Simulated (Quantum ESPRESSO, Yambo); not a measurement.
# Excitons of CuI (Marshite) on ever denser meshes, part 3 of 3

How far does the k mesh set the exciton binding of CuI (Marshite)?

Quantum ESPRESSO 7.5 and Yambo 5.3.0; PBE and many-body steps on it, plane waves. Known limits of the many-body steps: not at the basis limit; d shell near the gap, gap tends to lie low; no spin-orbit coupling in some runs; bindings not settled in the k mesh.

So far. Step 8 (Empty states on the mesh, 6×6×6 mesh, 62 bands): On this mesh the gap is 0.942 eV. Step 10 (k mesh (6×6×6)): The lowest state lies at 1.269 eV, 0.223 eV under the direct gap.

The database entry behind the starting cell differs from later determinations by our own check (about 0.15 % long (mineral sample)), so it need not match the best structure at ambient conditions.

In doubt: a PseudoDojo file used here is known to give poor structures and forces, which bears on pressures, cells, forces and phonons.

## Step 11: Empty states on the mesh, 8×8×8 mesh, 62 bands

This step: Quantum ESPRESSO 7.5; DFT, PBE with spin-orbit coupling, plane waves, norm-conserving pseudopotentials.

The input, pw.in:

```
&control
  calculation = 'nscf'
  prefix = 'x'
  outdir = 'o'
  pseudo_dir = 'pseudo'
/
&system
  ibrav = 0
  nat = 2
  ntyp = 2
  ecutwfc = 84.0
  nbnd = 62
  force_symmorphic = .true.
  noncolin = .true.
  lspinorb = .true.
/
&electrons
  conv_thr = 1e-9
  electron_maxstep = 80
  diago_full_acc = .true.
  diago_thr_init = 5e-6
/
ATOMIC_SPECIES
  Cu 63.546 Cu.upf
  I 126.9 I.upf
CELL_PARAMETERS angstrom
  0.0000000000 3.0315000000 3.0315000000
  3.0315000000 -0.0000000000 3.0315000000
  3.0315000000 3.0315000000 0.0000000000
ATOMIC_POSITIONS crystal
  Cu 0.2500000000 0.2500000000 0.2500000000
  I 0.0000000000 0.0000000000 0.0000000000
K_POINTS automatic
  8 8 8 0 0 0
```

On the command line:

```bash
> OMP_NUM_THREADS=1 mpirun -n 8 pw.x -nk 4 -in pw.in > pw.out
```

Output:

```text
[banner, memory and clock lines left out]
Program PWSCF v.7.5 starts

     Atomic positions and unit cell read from directory:
     o/x.save/

     Message from routine setup:
     using ibrav=0 with symmetry is DISCOURAGED, use correct ibrav instead

     bravais-lattice index     =            0
     lattice parameter (alat)  =       8.1016  a.u.
     unit-cell volume          =     376.0099 (a.u.)^3
     number of atoms/cell      =            2
     number of atomic types    =            2
     number of electrons       =        36.00
[...]
23.5220  23.5220  28.6034  28.6035  28.7568  28.7610

          k = 0.1768 0.1768-0.1768 (  4873 PWs)   bands (ev):

  -102.9251-102.9251 -62.1026 -62.1026 -59.5186 -59.5186 -59.5186 -59.5186
[...]
13.9901  14.0047  14.0343  14.0343  17.3361  17.3361  17.3631  17.3724
    17.5570  17.5570  20.4803  20.4803  22.9193  22.9193  22.9423  22.9523
    25.5102  25.5102  25.7162  25.7171  25.7434  25.7435

          k = 0.2652 0.2652-0.2652 (  4898 PWs)   bands (ev):

     [... further k-points ...]

     highest occupied, lowest unoccupied level (ev):     8.7030    9.6454

     XML data file, pseudopotentials, collected wavefunctions
```

Wall time 18 s (8 MPI ranks of Arm Neoverse V2, shared host); peak memory 0.64 GiB; 2.4 min of CPU time.

This step gave:

```yaml
gap: 0.9425 eV
k_of_the_valence_top: 0, 0, 0
k_of_the_conduction_bottom: 0, 0, 0
least_direct_gap: 0.9425 eV
k_points_computed: 29
lowest_point_of_the_top_converged_band_above_the_valence_top: 15.66 eV
```

On this mesh the gap is 0.942 eV.

## Step 12: Conversion and set-up

This step: Yambo 5.3.0; conversion and set-up on PBE with spin-orbit coupling, plane waves, norm-conserving pseudopotentials.

On the command line:

```bash
> (cd o/x.save; p2y > p2y.log; mv SAVE ../..); yambo > setup.log
```

Output:

```text
 Yambo, version 5.3.0

 [02] CORE Variables Setup
 =========================

  [02.01] Unit cells
  ==================

  Cell kind             :  FCC
  Atoms in the cell     :  Cu  I
  number of Cu atoms    :  1
  number of I  atoms    :  1

  List of atomic masses
  Mass of Cu    :  63.54600
  Mass of I     :  126.9000

  List of atomic coordinates    : [cc]
  Cu1       :  2.864352  2.864352  2.864352  order 1
  I1       :  0.000000  0.000000  0.000000  order 2

  Alat factors          :  5.728705  5.728705  5.728705 [a.u.]
  Direct lattice volume :  376.0099 [a.u.]
[...]
Q [ 1]         [rlu]:  0.000000  0.000000  0.000000
 Q [ 2]         [rlu]:  0.21384E-17  0.21384E-17  0.12500
 Q [ 3]         [rlu]:  0.42768E-17  0.42768E-17  0.25000
[...]
Q [ 8]         [rlu]: -0.96010E-17  0.12500      0.37500
 Q [ 9]         [rlu]: -0.37885E-17  0.12500      0.50000
 Q [10]         [rlu]: -0.85536E-17  0.12500     -0.37500
     [... 17 further rows ...]
 Q [28]         [rlu]:  0.125000 -0.500000 -0.375000
 Q [29]         [rlu]:  0.250000 -0.500000 -0.250000

  [03.01] X indexes
  =================

   [03.01.01] Sigma indexes
   ========================

 [06] Game Over & Game summary
```

## Step 13: k mesh (8×8×8)

This step: Bethe-Salpeter equation on PBE with a scissors shift with spin-orbit coupling, plane waves, norm-conserving pseudopotentials.

The input, bse7.in:

```
optics
bss
bse
em1s
dipoles
rim_cut
RandQpts= 1000000
RandGvec= 1 RL
Chimod= "HARTREE"
BSKmod= "SEX"
BSEmod= "resonant"
BSSmod= "d"
BSENGexx= 20 Ry
BSENGBlk= 4 Ry
% BSEQptR
 1 | 1 |
%
% BSEBands
 33 | 38 |
%
% BEnRange
 0 | 4 | eV
%
% BDmRange
 0.1 | 0.1 | eV
%
BEnSteps= 81
% BLongDir
 1 | 0 | 0 |
%
% BndsRnXs
 19 | 62 |
%
NGsBlkXs= 4 Ry
% LongDrXs
 1 | 1 | 1 |
%
% KfnQP_E
 0.55 | 1.0 | 1.0 |
%
WRbsWF
FFTGvecs= 38 Ry
```

On the command line:

```bash
> OMP_NUM_THREADS=2 mpirun -n 4 yambo -F bse7.in -J bse7 -C bse7 > bse7.log
```

Output:

```text
 Yambo, version 5.3.0

 [02] CORE Variables Setup
 =========================

  [... cell, symmetries and grids as in the set-up ...]

  [02.05] Energies & Occupations
  ==============================

  [X] === General ===
  [X] Electronic Temperature                        :  0.000000  0.000000 [eV K]
  [X] Bosonic    Temperature                        :  0.000000  0.000000 [eV K]
  [X] Finite Temperature mode                       : no
  [X] El. density                                   :  0.64610E+24 [cm-3]
  [X] Fermi Level                                   :  8.702965 [eV]

  [X] === Gaps and Widths ===
  [X] Conduction Band Min                           :  0.942455 [eV]
  [X] Valence Band Max                              :  0.000000 [eV]
  [X] Filled Bands                                  :   36
  [X] Empty Bands                                   :   37   62
  [X] Direct Gap                                    :  0.942455 [eV]
  [X] Direct Gap localized at k                     :  1
  [X] Indirect Gap                                  :  0.942455 [eV]
  [X] Indirect Gap between kpts                     :  1  1
  [X] Last valence band width                       :  1.545122 [eV]
  [X] 1st conduction band width                     :  3.109836 [eV]

 [03] Transferred momenta grid and indexing
 ==========================================

 [BZ sampling] Q-grid is User defined and/or read from the database

 IBZ Q-points                                      :  29
 BZ  Q-points                                      :   512

 K/Q-points units:
 rlu = crystal or reduced units; cc = cartesian coordinates; iku = interal k-units

 Q [ 1]         [rlu]:  0.000000  0.000000  0.000000
 Q [ 2]         [rlu]:  0.21384E-17  0.21384E-17  0.12500
[...]
X matrix size                                    :   65
  X band range                                     :   19   62
  X e/h energy range                               : -1.000000 -1.000000 [eV]
  X Time ordering                                  : T
  X Hxc Kernel                                     : HARTREE
  X Drude frequency                                :  0.000000  0.000000
  X poles                                          :  100.0000 [o/o]
  RL vectors in the sum                            :  1471
  [r,Vnl] included                                 : yes
  Field direction                                  :  0.577350E-5  0.577350E-5  0.577350E-5
  BZ energy Double Grid                            : no
  BZ energy DbGd points                            : 0
  BZ Q point size factor                           : -1.000000
  X Optical Averaged directions                    : none

 [08] Bethe Salpeter Equation driver
 ===================================

  [08.01] Bethe Salpeter Equation @q1
  ===================================

   [08.01.01] Transition pre-analysis @q1
   ======================================

   [08.01.02] Transition Groups build-up @q1
   =========================================

   [BSK] Transition groups (total):   58
   [BSK] Size (resonant):   4096
   [BSK]         (total):   4096
   [BSK] N. of matrices :  1

   [08.01.03] Loading Dipoles @q1
   ==============================

   [08.01.04] Independent Particles properties @q1
   ===============================================

   ==========================================================

   [BSE] Exchange components :   561
   [BSE] Correlation components :    65   385

    [08.01.05.01] Screened interaction header I/O
    =============================================

    [08.01.05.02] Main kernel loop
    ==============================

    [08.01.05.03] Wave-Function Phases
    ==================================

    [BSE] WF phases found       :  40.82854 [o/o]

   [08.01.06] BSE solver(s) @q1
   ============================

   [08.01.07] Diago Solver @q1
   ===========================

 [11] Game Over & Game summary
```

Numbers from this step:

- transitions in the window: 4096
- direct gap of the transition levels: 1.492 eV
- lowest state: 1.307 eV
- first strong exciton (over a fiftieth of the strongest listed): 1.308 eV
- binding of the lowest state below the direct gap: 0.1859 eV
- Coulomb term of one mesh cell: 0.2069 eV

The binding is 0.90 times the screened Coulomb term of one mesh cell (0.21 eV), so it is not shown settled.

The lowest state lies at 1.307 eV, 0.186 eV under the direct gap.

The window of bands is narrower than in the first exciton run, so this row is not like for like with it.

## Step 14: Spectrum in a wider window

The input, bse8.in:

```
optics
bss
bse
em1s
dipoles
rim_cut
RandQpts= 1000000
RandGvec= 1 RL
Chimod= "HARTREE"
BSKmod= "SEX"
BSEmod= "resonant"
BSSmod= "h"
BSENGexx= 20 Ry
BSENGBlk= 4 Ry
% BSEQptR
 1 | 1 |
%
% BSEBands
 33 | 44 |
%
% BEnRange
 0 | 6 | eV
%
% BDmRange
 0.1 | 0.1 | eV
%
BEnSteps= 121
% BLongDir
 1 | 0 | 0 |
%
% BndsRnXs
 19 | 62 |
%
NGsBlkXs= 4 Ry
% LongDrXs
 1 | 1 | 1 |
%
% KfnQP_E
 0.55 | 1.0 | 1.0 |
%
BSHayTrs= -0.02
FFTGvecs= 38 Ry
```

On the command line:

```bash
> OMP_NUM_THREADS=2 mpirun -n 4 yambo -F bse8.in -J bse8,bse7_W -C bse8 > bse8.log
```

Output:

```text
 Yambo, version 5.3.0

 [02] CORE Variables Setup
 =========================

  [... cell, symmetries and grids as in the set-up ...]

  [02.05] Energies & Occupations
  ==============================

  [X] === General ===
  [X] Electronic Temperature                        :  0.000000  0.000000 [eV K]
  [X] Bosonic    Temperature                        :  0.000000  0.000000 [eV K]
  [X] Finite Temperature mode                       : no
  [X] El. density                                   :  0.64610E+24 [cm-3]
[...]
============================

   [08.01.07] Haydock Solver in the optics basis @q1 using the hermitian scheme
   ============================================================================

   Accuracy (requested)      : -0.020000 [o/o]

   [WARNING] [EPS_extend] Possible inaccuracy in the EPS prolungation

   [WARNING] [EPS_extend] Possible inaccuracy in the EPS prolungation

   [WARNING] [EPS_extend] Possible inaccuracy in the EPS prolungation

[...]
[WARNING] [EPS_extend] Possible inaccuracy in the EPS prolungation

   [WARNING] [EPS_extend] Possible inaccuracy in the EPS prolungation
   Iterations                :  105

 [11] Game Over & Game summary
```

Numbers from this step:

| Property | Result |
| --- | --- |
| transitions in the window | 16384 |
| direct gap of the transition levels | 1.492 eV |

The ε₂ has structure finer than the step of the table below, so its rows give means over 0.2 eV, whole bins alone (the curve runs from 0 to 6 eV). Peaks (eV: height): BSE 1.30: 3.03, 2.10: 4.38, 2.85: 7.81, 3.45: 5.76, 4.30: 9.39, 5.85: 5.37; no electron-hole interaction 1.50: 2.19, 2.35: 2.33, 3.20: 3.99, 4.00: 4.97, 4.80: 9.32, 5.35: 6.61.

Field along x; broadening 0.1 eV; transition window only. Limits: finite bands, cutoff and mesh; d shell near the gap, gap tends to lie low; exciton not shown settled in the k mesh. Table of ε₂ by photon energy; means over each step:

| photon energy (eV) | BSE | no electron-hole interaction |
| --- | --- | --- |
| 0.2 | 0.0825 | 0.0506 |
| 0.4 | 0.103 | 0.0604 |
| 0.6 | 0.138 | 0.0750 |
| 0.8 | 0.209 | 0.0998 |
| 1.0 | 0.423 | 0.152 |
| 1.2 | 1.66 | 0.322 |
| 1.4 | 1.88 | 1.31 |
| 1.6 | 0.672 | 1.22 |
| 1.8 | 0.820 | 0.410 |
| 2.0 | 2.68 | 0.433 |
| 2.2 | 3.34 | 1.23 |
| 2.4 | 2.83 | 1.95 |
| 2.6 | 3.26 | 1.50 |
| 2.8 | 6.78 | 1.30 |
| 3.0 | 6.55 | 2.67 |
| 3.2 | 3.84 | 3.88 |
| 3.4 | 4.80 | 2.76 |
| 3.6 | 4.97 | 2.50 |
| 3.8 | 3.55 | 4.16 |
| 4.0 | 2.92 | 4.77 |
| 4.2 | 6.24 | 3.53 |
| 4.4 | 7.95 | 2.61 |
| 4.6 | 4.96 | 4.82 |
| 4.8 | 4.36 | 8.46 |
| 5.0 | 4.57 | 5.93 |
| 5.2 | 3.03 | 5.74 |
| 5.4 | 2.28 | 5.77 |
| 5.6 | 2.85 | 3.48 |
| 5.8 | 4.73 | 2.82 |

## Step 15: The runs together

| run | mesh | transitions | broadening (eV) | direct gap (eV) | lowest state (eV) | binding (eV) | mesh cell's term (eV) | tallest peak (eV) | height |
| --- | --- | --- | --- | --- | --- | --- | --- | --- | --- |
| excitons | 4×4×4 | 768 | 0.1 | 1.492 | 1.252 | 0.241 | 0.254 | 1.25 | 19.7 |
| k mesh (6×6×6) | 6×6×6 | 1728 | 0.1 | 1.492 | 1.269 | 0.223 | 0.247 | 2.35 | 6.65 |
| k mesh (8×8×8) | 8×8×8 | 4096 | 0.1 | 1.492 | 1.307 | 0.186 | 0.207 | 2.85 | 6.58 |
| spectrum in a wider window | 8×8×8 | 16384 | 0.1 | 1.492 | - | - | - | 4.30 | 9.39 |

## Step 16: Summary of results

```yaml
excitons: lowest state 1.252 eV (not settled in the k mesh)
k_mesh_6x6x6: lowest state 1.269 eV (not settled in the k mesh)
k_mesh_8x8x8: lowest state 1.307 eV (not settled in the k mesh)
spectrum_in_a_wider_window: tallest peak 4.3 eV
```

What this shows: On the 4×4×4 mesh the lowest exciton lies at 1.252 eV, 0.241 eV below the direct gap; one cell of the mesh carries a screened Coulomb term of 0.25 eV, so this binding is not shown settled. That state is dark or weak; the first strong one lies at 1.260 eV. Bindings below are those of the lowest state. Between the two densest meshes the binding falls by 0.92 of the fall in the mesh cell's term (the screened Coulomb energy of a charge repeated on the supercell that the mesh stands for). The binding is still 0.9 times that term, so the mesh does not resolve the exciton and no limit can be drawn. k mesh (6×6×6), against «excitons (4×4×4)»: the lowest state moves by +0.017 eV (keys changed: BSEBands, the mesh and the band window). k mesh (8×8×8), against «k mesh (6×6×6)»: the lowest state moves by +0.037 eV. Spectrum in a wider window, against «k mesh (8×8×8)»: the tallest peak goes from 2.85 eV to 4.30 eV (keys changed: BSEBands, BSSmod, BEnRange, BSHayTrs, BEnSteps and the band window). Lines within a few meV of each other can be one level split by numerical noise, or distinct levels. Screening is static and electronic alone, and only transitions inside the band window count. A d shell, filled or nearly so, lies near the gap. One-shot GW converges very slowly in bands there, not always from below, and on a semilocal start the gap tends to come out low; starts rich in exact exchange can overshoot instead.

[Paths, hosts, dates, memory and timing lines, banners, echoed tables and standing remarks are left out of the program output.]

[Logs are printed without paths, hosts, clocks, repeated set-up lines and the standing remarks that a program may print on its own settings, such as how far it seeks lower states.]

[Runs of the session that timed out or met a known fault of the program may be left out.]

[Hosts, paths, dates, database ids (printed as entryN), source tags and the programs' standing remarks are cut or masked in the printed files.]
